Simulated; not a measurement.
Rows from a G0W0 calculation on As2S3 (layers cut from the bulk crystal) (G0W0 on PBE, plane waves, PAW; PAW set soft_1; 2×4×1 mesh, 1105 empty bands, screening to 50 eV, PAW set soft_1 files), in eV. Spin-orbit coupling is left out.

```csv
row,Σx,Σc,Vxc,Z
A,-7.97,-3.03,-11.89,0.77
B,-9.71,-3.21,-13.91,0.76
C,-9.10,-3.09,-13.06,0.76
D,-17.09,1.95,-14.57,0.73
E,-8.27,-3.12,-12.33,0.76
F,-17.70,1.93,-15.27,0.73
```

Which rows are filled states and which are empty ones, and how can one tell?

Filled: D and F. Empty: A, B, C and E. The sign of Σc tells: for a filled state bare exchange, which holds its interaction with itself, lies below Vxc (Σx − Vxc is -2.4 eV or lower here) and screening gives part back as a positive Σc. For an empty state Σx lies above Vxc (+3.9 eV or more) and the Coulomb hole leaves Σc negative.

Run time: 17 min on 8 threads of AMD EPYC 7B13 (Zen 3), shared host (G0W0, PBE, As2S3, 10 atoms, k-mesh 2×4×1, cutoff 420 eV, 1105 empty bands, screening cutoff 50 eV, contour deformation).

[Paths, hosts, dates, memory and timing lines, banners, echoed tables and standing remarks are left out of the program output.]

[Logs are printed without paths, hosts, clocks, repeated set-up lines and the standing remarks that a program may print on its own settings, such as how far it seeks lower states.]

[Runs of the session that timed out or met a known fault of the program may be left out.]

[Cells called generated may have been cut or substituted from an entry of the Crystallography Open Database or the Materials Project.]

[Hosts, paths, dates, database ids (printed as entryN), source tags and the programs' standing remarks are cut or masked in the printed files.]
